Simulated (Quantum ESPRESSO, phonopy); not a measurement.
# GaAs: gap against volume, fitted and tested on a withheld row

System: GaAs, 1 Ga and 1 As in the cell, space group F-43m. From the study “GaAs (F-43m): a volume series of phonon spectra”.

Method: DFT LDA, scalar-relativistic, plane waves, GBRV ultrasoft pseudopotentials (Quantum ESPRESSO 7.5). Settings shared by all rows: cutoff 45 Ry, Gaussian occupations. The q-mesh is coarse, and the expansion can converge slowly with it. The printed pressures lie 0.43 GPa below −dE/dV of the same runs on average, in a series that spans 5.8 GPa: energy and stress disagree, as they do when the basis is incomplete, so the pressures are not converged. The gap is near zero in part of this series and the runs use smearing, so partly filled states at the band edge can make or hide a soft mode on these k-meshes; denser meshes were not tried.

Computed values, one withheld:

```csv
volume (Å³/atom),gap (eV)
21.335,0.725
21.665,0.606
21.995,0.490
22.325,0.378
22.655,?
23.095,0.126
```

Q: Fit the rows given and predict the gap at volume = 22.655 Å³/atom.

**Law.** While the same band edges bound the gap, it moves smoothly with the deformation; a parabola in u = ln(V/22.325) holds the slope and its change. In symbols, E_g = c0 + c1 u + c2 u², with gap in eV.

**Fit.** Least squares on 5 rows gives c0 = 0.37766, c1 = -7.52082 and c2 = 2.97475.

```csv
volume (Å³/atom),u,computed,fit,computed − fit
21.335,-0.045358,0.725,0.7249,0.0001
21.665,-0.030009,0.606,0.6060,0.0000
21.995,-0.014892,0.490,0.4903,-0.0003
22.325,0,0.378,0.3777,0.0003
23.095,0.033909,0.126,0.1261,-0.0001
```

The slope at u = 0 is -7.52 eV per unit of ln V, the volume deformation potential of the gap.

**Prediction.** At volume = 22.655 Å³/atom, u = 0.014673, so the law predicts 0.2679 eV. The computed value is 0.268 eV, within one unit of its last digit of the prediction. The row lies between fitted rows, so this is an interpolation. The miss is of the size of the rounding of the printed values.

Measured cost of this study's runs, whether or not they are used above (Quantum ESPRESSO's pw.x, LDA, GaAs, cutoff 45 Ry), on shared hosts:

| run | atoms | k-mesh | supercell | hardware | runs | wall time |
| --- | --- | --- | --- | --- | --- | --- |
| SCF | 2 | 6×6×6 | – | 8 MPI ranks of Arm Neoverse V2 | 1 | 2.3 s |
| cell relaxation | 2 | 12×12×12 | – | 8 MPI ranks of Arm Neoverse V2 | 1 | 24 s |
| SCF | 2 | 12×12×12 | – | 8 MPI ranks of Arm Neoverse V2 | 6 | 4.8 to 7.9 s each |
| SCF | 16 in the unit cell | 4×4×4 | 2×2×2 | 4 MPI ranks of Arm Neoverse V2 | 5 | 6.2 to 8.1 min each |
| SCF | 16 in the unit cell | 3×3×3 | 2×2×2 | 4 MPI ranks of Arm Neoverse V2 | 2 | 3 min each |

[Logs are printed without paths, hosts, clocks, repeated set-up lines and the standing remarks that a program may print on its own settings, such as how far it seeks lower states.]

[Hosts, paths, dates, database ids (printed as entryN), source tags and the programs' standing remarks are cut or masked in the printed files.]

[A step with changed settings may run another functional than the one named; its input shows which.]
